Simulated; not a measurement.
## CeAlGe: which magnetic order is lowest

Does CeAlGe prefer parallel or opposed moments?

Program: an electronic-structure code. Level of theory: PBE with U = 6 eV on Ce f; plane-wave spin-polarised DFT, collinear, default PAW files, self-consistent single point. Results are calculated unless marked as measured.

In doubt: a part-filled 4f shell, where there is one, can sit in one of many states, so energies may not be the lowest and differences between runs may mislead.

## Step 1: The structure

The structure is tetragonal, space group I4_1md (No. 109). Conventional cell: a = 4.270 Å, b = 4.270 Å, c = 14.866 Å, α = 90.00°, β = 90.00°, γ = 90.00°. Nearest to Ce lie 6 Ge at 3.26 to 3.28 Å and 6 Al at 3.27 Å. Nearest to Al lie 3 Ge at 2.46 to 2.48 Å and 6 Ce at 3.27 Å. Nearest to Ge lie 3 Al at 2.46 to 2.48 Å and 6 Ce at 3.26 to 3.28 Å. Farther neighbours are not listed.

## Step 2: Run 1 (ferro ++)

The density is converged from the given moments; the state reached depends on that start.

All moments start parallel, the simplest order.

The input, input.yaml:

```yaml
crystal:
  lattice:
    - [-2.135036255, 2.135036255, 7.43306395]
    - [2.135036255, -2.135036255, 7.43306395]
    - [2.135036255, 2.135036255, -7.43306395]
  atoms:
    - { symbol: Ce, position: [0.58183096, 0.58183096, 0.0], spin: 1.0 }
    - { symbol: Ce, position: [0.33183096, 0.83183096, 0.5], spin: 1.0 }
    - { symbol: Al, position: [0.16543332, 0.16543332, 0.0] }
    - { symbol: Al, position: [0.91543332, 0.41543332, 0.5] }
    - { symbol: Ge, position: [0.99973572, 0.99973572, 0.0] }
    - { symbol: Ge, position: [0.74973572, 0.24973572, 0.5] }
magnetization:
  spin_polarized: true
kpoints:
  mp_grid: { grid: [12, 12, 12] }
hamiltonian:
  xc: pbe
  hubbard: { sites: [{ species: Ce, l: f, u_eff: 6.0 }] }
scf:
  occupations: { method: fermi_dirac, width: 0.05 }
checkpoint:
  write: ground.run
  compress: false
  write_wavefunctions: false
  write_every: 100000
```

Command:

```sh
dft run input.yaml --threads 4 --pin off --max-ram 8192MiB --backend cpu --events-out ev --progress --plain --runs-dir out
```

Numbers of over 12 decimals in the logs are rounded to 6 here.

The program printed:

```text
basis.fft_grid_basis auto: the FFT boxes are laid along the combinations [[1, 0, 1], [0, 1, 1], [0, 0, 1]] of the cell's own vectors, 4.270, 4.270 and 8.023 Å long. The dense box has 30×30×54 points. Along the cell's own vectors, as sized, it would have 54×54×54, 3.24 times as many. Of the 8 symmetry operations that the crystal satisfies within crystal.symmetry.tolerance (time reversal apart; of a slab, those that ke [...]
Ce: projections on atomic orbitals take those of the free atom [Kr 4d10] 4f1 5s2 5p6 5d1 6s2, of charge +0.00 (hamiltonian.pseudopotentials.projection_atoms); the dataset's partial waves leave at most 1.4e-5 of an orbital's norm unspanned inside its sphere
Al: projections on atomic orbitals take those of the free atom [Ne] 3s2 3p1, of charge +0.00 (hamiltonian.pseudopotentials.projection_atoms); the dataset's partial waves leave at most 3.3e-8 of an orbital's norm unspanned inside its sphere
Ge: projections on atomic orbitals take those of the free atom [Ar] 3d10 4s2 4p2, of charge +0.00 (hamiltonian.pseudopotentials.projection_atoms); the dataset's partial waves leave at most 1.2e-6 of an orbital's norm unspanned inside its sphere
band count auto-derived: 48 (N_el = 58.0; filled up to band 29; 36 by the electrons, moments and atoms)
Engine: dft, aarch64-unknown-linux-gnu
Pseudopotentials: kind: paw
Pseudopotential: Ce, paw, valence charge 12, recommended cutoff 420 eV (normal), Ce.paw
Pseudopotential: Al, paw, valence charge 3, recommended cutoff 420 eV (normal), Al.paw
Pseudopotential: Ge, paw, valence charge 14, recommended cutoff 420 eV (normal), Ge.paw
Functional definition: PBE
  parameter kappa = 0.804
  parameter beta = 0.066725
  exchange = pbe_x(kappa = kappa, mu = beta*pi^2/3)
  correlation = pbe_c(beta = beta)
Crystal: 6 atoms, lattice volume = 135.531 Å³
Basis set: ecut = 420 eV, 2609 PW (Γ), FFT grids on a1+a3, a2+a3, a3
Bands: 53, of which v1, the nominal top of the filled ones, is band 29 counted from 1 (28 counted from 0)
Symmetry: 8 space group operations
Space group: I41md (ITA 109), of the structure as read, at distance tolerance 5.1e-5 Å
Magnetic group: BNS 109.239 (UNI 899), of the structure as read, at distance tolerance 5.1e-5 Å
k-points: 163 of 1728 (time reversal used)
Non-local potential: Ce, projectors of the file, l = 0: 3, l = 1: 2, l = 2: 2, l = 3: 3
Non-local potential: Al, projectors of the file, l = 0: 2, l = 1: 2, l = 2: 1
Non-local potential: Ge, projectors of the file, l = 0: 2, l = 1: 2, l = 2: 3, l = 3: 1
PAW form: soft (Blöchl's): semilocal exchange-correlation on the pseudo side does not see the compensation charge
PAW one-centre angular grid: Ce, 590 points (default); XC on 64 Gauss nodes
PAW one-centre angular grid: Al, 110 points (default); XC on 64 Gauss nodes
PAW one-centre angular grid: Ge, 590 points (default); XC on 64 Gauss nodes
Initial density: superposition of atomic densities (chi_scale 0.1, normalization cell, long waves kept (reshape's long-wave potential 0.00 eV rms))
Initial wavefunctions: pseudopotential atomic-orbital guess
Functional: x = pbe(κ = 0.804, μ = 0.219515), c = pbe(β = 0.066725)
SCF iter   1: F=—  HF=-22820.543768 eV  |F-HF|=—  |Δ(HF+E_count)|=         —  Δρ=7.48e-2 (↑2.84e-2 ↓7.48e-2)  dr2=4.59e0  dr2_m=1.03e0  M=2.008 μB ∫|m|=2.031 μB  β_m=0.30  ethr=3.10e-3  ⟨swp⟩=6.0  Hψ=72317  notcnv=0  defer=330
preconditioner: auto → Kerker (q_TF=auto, 2.368 Å⁻¹)  [metal: Δε(μ)=0.001 eV  Ē_g=16.621 eV  σ=0.050 eV  W_gap=0.01  n_scr=32 (ndim 8)  ℏωp=23.4 eV  f_vac=0.001  D(μ)=20.30/eV (n_scr^D=320)]
spin=Collinear: Kerker preconditioning applied to the charge; magnetization (m = ρ↑ − ρ↓) channel mixes plain (no charge-response kernel on spin).
SCF iter   2: F=—  HF=-22819.441093 eV  |F-HF|=—  |Δ(HF+E_count)|=    1.10e0  Δρ=5.37e-2 (↑1.96e-2 ↓5.37e-2)  dr2=2.20e0  dr2_m=5.58e-1  M=2.010 μB ∫|m|=2.050 μB  β_m=0.62  ethr=3.10e-3  ⟨swp⟩=3.1  Hψ=32080  notcnv=0  defer=1
SCF iter   3: F=—  HF=-22818.760088 eV  |F-HF|=—  |Δ(HF+E_count)|=   6.81e-1  Δρ=4.46e-3 (↑3.75e-3 ↓4.46e-3)  dr2=4.48e-2  dr2_m=3.48e-3  M=2.009 μB ∫|m|=2.081 μB  β_m=0.65  ethr=3.10e-3  ⟨swp⟩=3.4  Hψ=48533  notcnv=0
SCF iter   4: F=—  HF=-22818.735697 eV  |F-HF|=—  |Δ(HF+E_count)|=   2.44e-2  Δρ=1.76e-3 (↑1.76e-3 ↓1.63e-3)  dr2=1.16e-2  dr2_m=4.13e-5  M=2.013 μB ∫|m|=2.086 μB  β_m=0.73  ethr=7.72e-5  ⟨swp⟩=2.8  Hψ=42806  notcnv=0
SCF iter   5: F=—  HF=-22818.733516 eV  |F-HF|=—  |Δ(HF+E_count)|=   2.18e-3  Δρ=6.50e-4 (↑6.50e-4 ↓5.32e-4)  dr2=1.80e-3  dr2_m=2.83e-5  M=2.014 μB ∫|m|=2.088 μB  β_m=0.79  ethr=2.01e-5  ⟨swp⟩=2.4  Hψ=35031  notcnv=0
SCF iter   6: F=—  HF=-22818.733652 eV  |F-HF|=—  |Δ(HF+E_count)|=   1.36e-4  Δρ=1.37e-4 (↑1.37e-4 ↓1.37e-4)  dr2=1.36e-4  dr2_m=1.09e-6  M=2.016 μB ∫|m|=2.090 μB  β_m=0.90  ethr=3.11e-6  ⟨swp⟩=2.4  Hψ=30018  notcnv=0
SCF iter   7: F=—  HF=-22818.733597 eV  |F-HF|=—  |Δ(HF+E_count)|=   5.50e-5  Δρ=3.75e-5 (↑3.75e-5 ↓2.71e-5)  dr2=6.97e-6  dr2_m=2.78e-7  M=2.016 μB ∫|m|=2.091 μB  β_m=0.95  ethr=2.34e-7  ⟨swp⟩=2.1  Hψ=27947  notcnv=0
Initial density: handed on by an earlier stage of this run
SCF iter   1: F=—  HF=-22818.768911 eV  |F-HF|=—  |Δ(HF+E_count)|=         —  Δρ=1.60e-2 (↑1.60e-2 ↓6.76e-4)  dr2=6.95e-2  dr2_m=8.59e-2  M=2.016 μB ∫|m|=2.137 μB  ethr=1.72e-6  ⟨swp⟩=8.9  Hψ=98320  notcnv=0  defer=1037
iteration 1: the SCF starts in the orbital order of the open f shells that the search before it chose, by its bands or by converging an SCF in each of two, with that order's moments; no other order was found more than 0.2 meV higher (one found slightly lower counts as degenerate)
preconditioner: auto → Kerker (q_TF=auto, 2.368 Å⁻¹)  [metal: Δε(μ)=0.008 eV  Ē_g=10.572 eV  σ=0.050 eV  W_gap=0.04  n_scr=32 (ndim 8)  ℏωp=18.6 eV  f_vac=0.002  D(μ)=0.69/eV (n_scr^D=2)]
spin=Collinear: Kerker preconditioning applied to the charge; magnetization (m = ρ↑ − ρ↓) channel mixes plain (no charge-response kernel on spin).
SCF iter   2: F=—  HF=-22818.780234 eV  |F-HF|=—  |Δ(HF+E_count)|=   1.13e-2  Δρ=9.62e-4 (↑5.03e-4 ↓9.62e-4)  dr2=1.53e-3  dr2_m=3.41e-4  M=2.017 μB ∫|m|=2.168 μB  β_m=0.30  ethr=1.72e-6  ⟨swp⟩=4.3  Hψ=56357  notcnv=1
SCF iter   3: F=—  HF=-22818.780238 eV  |F-HF|=—  |Δ(HF+E_count)|=   3.78e-6  Δρ=7.15e-4 (↑3.35e-4 ↓7.15e-4)  dr2=7.83e-4  dr2_m=1.88e-4  M=2.017 μB ∫|m|=2.170 μB  β_m=0.63  ethr=1.72e-6  ⟨swp⟩=2.0  Hψ=22285  notcnv=0
SCF iter   4: F=—  HF=-22818.780367 eV  |F-HF|=—  |Δ(HF+E_count)|=   1.29e-4  Δρ=1.02e-4 (↑5.26e-5 ↓1.02e-4)  dr2=1.84e-5  dr2_m=4.68e-6  M=2.017 μB ∫|m|=2.177 μB  β_m=0.82  ethr=1.35e-6  ⟨swp⟩=2.0  Hψ=33467  notcnv=0
SCF iter   5: F=—  HF=-22818.780376 eV  |F-HF|=—  |Δ(HF+E_count)|=   9.46e-6  Δρ=1.73e-5 (↑1.24e-5 ↓1.73e-5)  dr2=1.25e-6  dr2_m=3.67e-8  M=2.017 μB ∫|m|=2.179 μB  β_m=0.79  ethr=3.17e-8  ⟨swp⟩=2.0  Hψ=26745  notcnv=0
SCF iter   6: F=—  HF=-22818.780376 eV  |F-HF|=—  |Δ(HF+E_count)|=   2.86e-7  Δρ=8.64e-6 (↑6.46e-6 ↓8.64e-6)  dr2=3.02e-7  dr2_m=9.57e-9  M=2.017 μB ∫|m|=2.179 μB  β_m=0.74  ethr=1.72e-10  ⟨swp⟩=6.1  Hψ=69551  notcnv=0
SCF iter   7: F=-22818.780376 eV  HF=-22818.780376 eV  |F-HF|=1.16e-8  |Δ(HF+E_count)|=   9.66e-8  Δρ=3.36e-6 (↑2.49e-6 ↓3.36e-6)  dr2=6.32e-8  dr2_m=1.11e-9  M=2.017 μB ∫|m|=2.179 μB  ethr=1.72e-10  ⟨swp⟩=3.1  Hψ=32099  notcnv=0
SCF 1 converged in 7 iterations: F = -22818.780376 eV  dr2 = 6.32e-8
  greatest PAW one-centre occupation: 0.998 electrons in one spin orbital (limit 2), on the Ge atom at site 5 (counted from 0), in its partial waves of l = 2
SCF converged after 14 iterations (7 of them in the search for the orbital order of the open f shells)
Magnetization: 2.0171 μB (30.0086 up, 27.9914 down)
Absolute magnetization: 2.1454 μB (∫|ρ↑−ρ↓|, with the PAW one-centre terms)
Spin contamination: 0.0134 ħ² per cell (⟨S²⟩ above its minimum at these occupations)
Per-site moments (μB) at R_I (Å): [(0.989666, 1.343397), (0.989666, 1.343397), (-0.00221245, 1.016104), (-0.00221245, 1.016104), (-0.00853453, 1.016104), (-0.00853453, 1.016104)]
Free energy (F): -22818.780376 eV
Harris-Foulkes:  -22818.780376 eV  (|F-HF|=1.16e-8)
Internal energy: -22818.775023 eV  (E = F + TS)
E sigma→0 (E₀):  -22818.777699 eV
Entropy (-TS):   -0.005353 eV (-0.892 meV/atom)
Fermi energy:    11.342629 eV
--- Per-component energies (eV) ---
  E_band       = -270.475794
  E_kinetic    = 1008.052501
  E_local      = -5884.290723  (includes V_loc(G=0)·N_el)
  E_nonlocal   = 779.942257
  E_hartree    = 2539.735638
  E_xc         = -676.833121
  E_vxc        = -682.548127  (∫ρ·V_xc dr)
  E_hubbard    = 0.343391  (on-site DFT+U / exact-exchange correction)
  E_vhub       = -5.511623  (the Hubbard potential's part of the band-sum identity)
  E_paw        = -15934.816494  (= ΣΔE_a)
  E_vpaw       = -565.595702  (= ΣTr[D̂ρ^β])
  E_aug_tail   = 0.000655  (compensation charges beyond the density's cutoff)
  E_ewald      = -4650.909127
  E_smearing   = -0.005353  (= −TS)
  E_closure    = -0.000000  (closes the sum)
  Σ components = -22818.780376   (vs F -22818.780376, Δ=0.00e0)
--- Band table (eV; the first three rows and the last of 326) ---
  k-point 0 ↑: bands = [... 25 lower, 9.0453, 9.5336, 9.8480, 9.8480, 10.5902, 11.7003, 11.8371, 12.9104, ... 20 higher]
  k-point 1 ↑: bands = [... 25 lower, 9.0806, 9.5019, 9.8193, 10.2808, 10.7951, 11.7057, 12.0219, 12.4361, ... 20 higher]
  k-point 2 ↑: bands = [... 25 lower, 8.6321, 9.3290, 9.7520, 10.9868, 11.1149, 11.5150, 11.6085, 12.0030, ... 20 higher]
  k-point 162 ↓: bands = [... 25 lower, 9.7928, 9.8596, 9.8596, 13.1033, 13.1033, 13.1832, 13.1832, 13.6214, ... 20 higher]
Occupation matrices written to <dir>
```

The job ended after 3.4 min (4 threads of Arm Neoverse V2, shared host; peak memory 2.4 GiB; 13 min of CPU time).

The column dr2 measures how far the density is from self-consistency, as an energy; F and HF (Harris–Foulkes) agree once it is small.

Site moment by atom:

| atom | site moment (μB) |
| --- | --- |
| Ce1 | 0.990 |
| Ce2 | 0.990 |
| Al3 | -0.002 |
| Al4 | -0.002 |
| Ge5 | -0.009 |
| Ge6 | -0.009 |

The run ends ferromagnetic, with moments up to 0.990 μB.

## Step 3: Run 2 (antiferro +−)

Now an order with opposed moments, at the same cutoff and smearing.

To compare like with like, the orbital state of the lowest run so far is carried over.

The input, input.yaml:

```yaml
crystal:
  lattice:
    - [-2.135036255, 2.135036255, 7.43306395]
    - [2.135036255, -2.135036255, 7.43306395]
    - [2.135036255, 2.135036255, -7.43306395]
  atoms:
    - { symbol: Ce, position: [0.58183096, 0.58183096, 0.0], spin: 1.0 }
    - { symbol: Ce, position: [0.33183096, 0.83183096, 0.5], spin: -1.0 }
    - { symbol: Al, position: [0.16543332, 0.16543332, 0.0] }
    - { symbol: Al, position: [0.91543332, 0.41543332, 0.5] }
    - { symbol: Ge, position: [0.99973572, 0.99973572, 0.0] }
    - { symbol: Ge, position: [0.74973572, 0.24973572, 0.5] }
magnetization:
  spin_polarized: true
kpoints:
  mp_grid: { grid: [12, 12, 12] }
hamiltonian:
  xc: pbe
  hubbard:
    occupation_matrices:
      a0_more:
        matrix:
          - [0.004, 0.0, 0.0, 0.0002, 0.0, 0.0, 0.0]
          - [0.0, 0.0035, 0.0, 0.0, 0.0, 0.0005, 0.0]
          - [0.0, 0.0, 0.0025, 0.0, 0.0, 0.0, -0.0001]
          - [0.0002, 0.0, 0.0, 0.0036, 0.0, 0.0, 0.0]
          - [0.0, 0.0, 0.0, 0.0, 0.9878, 0.0, 0.0]
          - [0.0, 0.0005, 0.0, 0.0, 0.0, 0.0041, 0.0]
          - [0.0, 0.0, -0.0001, 0.0, 0.0, 0.0, 0.0037]
      a0_less:
        matrix:
          - [0.0035, 0.0, 0.0, 0.0002, 0.0, 0.0, 0.0]
          - [0.0, 0.0034, 0.0, 0.0, 0.0, 0.0005, 0.0]
          - [0.0, 0.0, 0.0024, 0.0, 0.0, 0.0, -0.0001]
          - [0.0002, 0.0, 0.0, 0.0033, 0.0, 0.0, 0.0]
          - [0.0, 0.0, 0.0, 0.0, 0.0038, 0.0, 0.0]
          - [0.0, 0.0005, 0.0, 0.0, 0.0, 0.0038, 0.0]
          - [0.0, 0.0, -0.0001, 0.0, 0.0, 0.0, 0.0036]
      a1_more:
        matrix:
          - [0.004, 0.0, 0.0, -0.0002, 0.0, 0.0, 0.0]
          - [0.0, 0.0025, 0.0, 0.0, 0.0, 0.0001, 0.0]
          - [0.0, 0.0, 0.0035, 0.0, 0.0, 0.0, -0.0005]
          - [-0.0002, 0.0, 0.0, 0.0036, 0.0, 0.0, 0.0]
          - [0.0, 0.0, 0.0, 0.0, 0.9878, 0.0, 0.0]
          - [0.0, 0.0001, 0.0, 0.0, 0.0, 0.0037, 0.0]
          - [0.0, 0.0, -0.0005, 0.0, 0.0, 0.0, 0.0041]
      a1_less:
        matrix:
          - [0.0035, 0.0, 0.0, -0.0002, 0.0, 0.0, 0.0]
          - [0.0, 0.0024, 0.0, 0.0, 0.0, 0.0001, 0.0]
          - [0.0, 0.0, 0.0034, 0.0, 0.0, 0.0, -0.0005]
          - [-0.0002, 0.0, 0.0, 0.0033, 0.0, 0.0, 0.0]
          - [0.0, 0.0, 0.0, 0.0, 0.0038, 0.0, 0.0]
          - [0.0, 0.0001, 0.0, 0.0, 0.0, 0.0036, 0.0]
          - [0.0, 0.0, -0.0005, 0.0, 0.0, 0.0, 0.0038]
    sites:
      - { site: 0, l: f, u_eff: 6.0, starting_ns: [{ spin: up, occupation_matrix: a0_more }, { spin: down, occupation_matrix: a0_less }] }
      - { site: 1, l: f, u_eff: 6.0, starting_ns: [{ spin: up, occupation_matrix: a1_less }, { spin: down, occupation_matrix: a1_more }] }
scf:
  occupations: { method: fermi_dirac, width: 0.05 }
  lower_state_search: "off"
checkpoint:
  write: ground.run
  compress: false
  write_wavefunctions: false
  write_every: 100000
```

The program printed:

```text
[...]
band count auto-derived: 48, from the close of a first SCF at 36 (N_el = 58.0; filled up to band 29; 36 by the electrons, moments and atoms)
[...]
Crystal: 6 atoms, lattice volume = 135.531 Å³
Basis set: ecut = 420 eV, 2609 PW (Γ), FFT grids on a1+a3, a2+a3, a3
Bands: 36, of which v1, the nominal top of the filled ones, is band 29 counted from 1 (28 counted from 0)
Symmetry: 4 space group operations
[...]
k-points: 280 of 1728 (time reversal used)
[...]
Starting moments: Σ|m| = 2 μB on 2 of 6 sites
Starting magnetic order: altermagnet, d-wave, planar spin-momentum locking; spin-degenerate planes through Γ normal to [1 -1 0], [1 1 2] of the run's lattice
[...]
SCF iter   1: F=—  HF=-22820.184986 eV  |F-HF|=—  |Δ(HF+E_count)|=         —  Δρ=6.16e-2 (↑6.16e-2 ↓6.04e-2)  dr2=7.48e0  dr2_m=7.07e-1  M=-0.030 μB ∫|m|=1.681 μB  β_m=0.30  ethr=3.10e-3  ⟨swp⟩=8.7  Hψ=105252  notcnv=0  defer=2
[...]
SCF iter   5: F=—  HF=-22818.733905 eV  |F-HF|=—  |Δ(HF+E_count)|=   5.29e-2  Δρ=1.41e-3 (↑1.41e-3 ↓1.39e-3)  dr2=5.03e-3  dr2_m=6.57e-5  M=0.000 μB ∫|m|=2.192 μB  β_m=0.30  ethr=7.01e-5  ⟨swp⟩=5.2  Hψ=52468  notcnv=0  defer=590
[...]
spin-set hold released at iteration 5 (site moments contracting): the magnetisation degrees of freedom join the quasi-Newton model from the next iteration; the mixer history was flushed
SCF iter   6: F=—  HF=-22818.756027 eV  |F-HF|=—  |Δ(HF+E_count)|=   2.21e-2  Δρ=1.01e-3 (↑1.01e-3 ↓9.98e-4)  dr2=2.85e-3  dr2_m=2.83e-5  M=0.000 μB ∫|m|=2.192 μB  β_m=0.62  ethr=8.68e-6  ⟨swp⟩=3.6  Hψ=47481  notcnv=0  defer=515
[...]
SCF iter  11: F=-22818.779480 eV  HF=-22818.779480 eV  |F-HF|=2.15e-8  |Δ(HF+E_count)|=   7.15e-8  Δρ=1.89e-6 (↑1.89e-6 ↓1.89e-6)  dr2=3.70e-8  dr2_m=8.44e-11  M=0.000 μB ∫|m|=2.189 μB  ethr=1.72e-10  ⟨swp⟩=16.7  Hψ=155473  notcnv=0
SCF 1, on 36 bands, converged in 11 iterations: F = -22818.779480 eV; the run's SCF on all bands comes behind
[...]
The result of the SCF on 36 bands, without forces or a stress, told ahead of the SCF on all bands, whose result is the run's:
SCF converged after 11 iterations
Magnetization: 0.0000 μB (29.0000 up, 29.0000 down)
Absolute magnetization: 2.1571 μB (∫|ρ↑−ρ↓|, with the PAW one-centre terms)
[...]
Per-site moments (μB) at R_I (Å): [(0.999113, 1.343397), (-0.999113, 1.343397), (0.000244301, 1.016104), (-0.000243935, 1.016104), (-0.00374046, 1.016104), (0.00374029, 1.016104)]
Free energy (F): -22818.779480 eV
[...]
Internal energy: -22818.774136 eV  (E = F + TS)
E sigma→0 (E₀):  -22818.776808 eV
Entropy (-TS):   -0.005344 eV (-0.891 meV/atom)
Fermi energy:    11.343635 eV
[...]
--- Specified on-site occupations, and those of the state reported ---
  electrons in the specified blocks: 2.0660 specified, 2.0663 found
  site 0 (l=f) ↑: largest change of an orbital's occupation 0.0002; electrons 1.0092 specified, 1.0094 found; spectral distance 0.0003
  site 1 (l=f) ↓: largest change of an orbital's occupation 0.0002; electrons 1.0092 specified, 1.0094 found; spectral distance 0.0003
[...]
--- Band table (eV; the first three rows and the last of 560) ---
  k-point 0 ↑: bands = [... 25 lower, 9.5343, 9.8737, 9.8812, 10.5932, 11.7169, 11.8555, 12.9256, 13.1306, ... 3 higher]
  k-point 1 ↑: bands = [... 25 lower, 9.5267, 9.8359, 10.2870, 10.8066, 11.7276, 12.0606, 12.4823, 12.7740, ... 3 higher]
  k-point 2 ↑: bands = [... 25 lower, 9.3395, 9.7585, 11.0165, 11.1309, 11.5469, 11.6501, 12.0209, 12.9082, ... 3 higher]
  k-point 279 ↓: bands = [... 25 lower, 9.7860, 9.7935, 9.8332, 9.8355, 13.0394, 13.0761, 13.1533, 13.1672, ... 3 higher]
Bands: 48, of which v1, the nominal top of the filled ones, is band 29 counted from 1 (28 counted from 0)
[...]
Starting moments: Σ|m| = 2 μB on 2 of 6 sites; this step starts from the density that it was given
iter 1 solved again at ethr=6.10e-8 eV; its pass at ethr=3.10e-3 eV (dr2=3.54e-5 eV) is discarded
[...]
SCF iter   2: F=-22818.779480 eV  HF=-22818.779480 eV  |F-HF|=1.24e-8  |Δ(HF+E_count)|=   1.89e-7  Δρ=1.48e-6 (↑1.48e-6 ↓1.48e-6)  dr2=2.49e-8  dr2_m=5.62e-11  M=0.000 μB ∫|m|=2.189 μB  ethr=6.53e-11  ⟨swp⟩=7.3  Hψ=107354  notcnv=0
SCF 2 converged in 2 iterations: F = -22818.779480 eV  dr2 = 2.49e-8
SCF converged after 13 iterations (11 of them on 36 bands)
Magnetization: 0.0000 μB (29.0000 up, 29.0000 down)
Absolute magnetization: 2.1571 μB (∫|ρ↑−ρ↓|, with the PAW one-centre terms)
[...]
Per-site moments (μB) at R_I (Å): [(0.999113, 1.343397), (-0.999113, 1.343397), (0.000244453, 1.016104), (-0.000244087, 1.016104), (-0.00374041, 1.016104), (0.00374023, 1.016104)]
Free energy (F): -22818.779480 eV
[...]
Internal energy: -22818.774136 eV  (E = F + TS)
E sigma→0 (E₀):  -22818.776808 eV
Entropy (-TS):   -0.005344 eV (-0.891 meV/atom)
Fermi energy:    11.343636 eV
[...]
--- Specified on-site occupations, and those of the state reported ---
  electrons in the specified blocks: 2.0660 specified, 2.0663 found
[...]
--- Band table (eV; the first three rows and the last of 560) ---
  k-point 0 ↑: bands = [... 25 lower, 9.5343, 9.8737, 9.8812, 10.5932, 11.7169, 11.8555, 12.9256, 13.1306, ... 15 higher]
  k-point 1 ↑: bands = [... 25 lower, 9.5267, 9.8359, 10.2870, 10.8066, 11.7276, 12.0606, 12.4823, 12.7740, ... 15 higher]
  k-point 2 ↑: bands = [... 25 lower, 9.3395, 9.7585, 11.0165, 11.1309, 11.5469, 11.6501, 12.0210, 12.9082, ... 15 higher]
  k-point 279 ↓: bands = [... 25 lower, 9.7860, 9.7935, 9.8332, 9.8354, 13.0394, 13.0761, 13.1534, 13.1672, ... 15 higher]
Occupation matrices written to <dir>
```

Elapsed: 3 min, on 4 threads; peak memory 3.2 GiB; 12 min of CPU time.

Site moment by atom:

| atom | site moment (μB) |
| --- | --- |
| Ce1 | 0.999 |
| Ce2 | -0.999 |
| Al3 | 0.000 |
| Al4 | 0.000 |
| Ge5 | -0.004 |
| Ge6 | 0.004 |

The run ends antiferromagnetic, with moments up to 0.999 μB, 0.149 meV an atom above the first run in free energy.

[end of part 1 of 2]

[Logs and program files are shortened in this print: banners, set-up blocks, solver, clock and traceback lines can be left out without a mark of their own.]

[Logs are printed without paths, hosts, clocks, repeated set-up lines and the standing remarks that a program may print on its own settings, such as how far it seeks lower states.]

[Hosts, paths, dates, database ids (printed as entryN), source tags and the programs' standing remarks are cut or masked in the printed files.]

[Where a cell is said to come from a database of computed structures, the database is the Materials Project.]
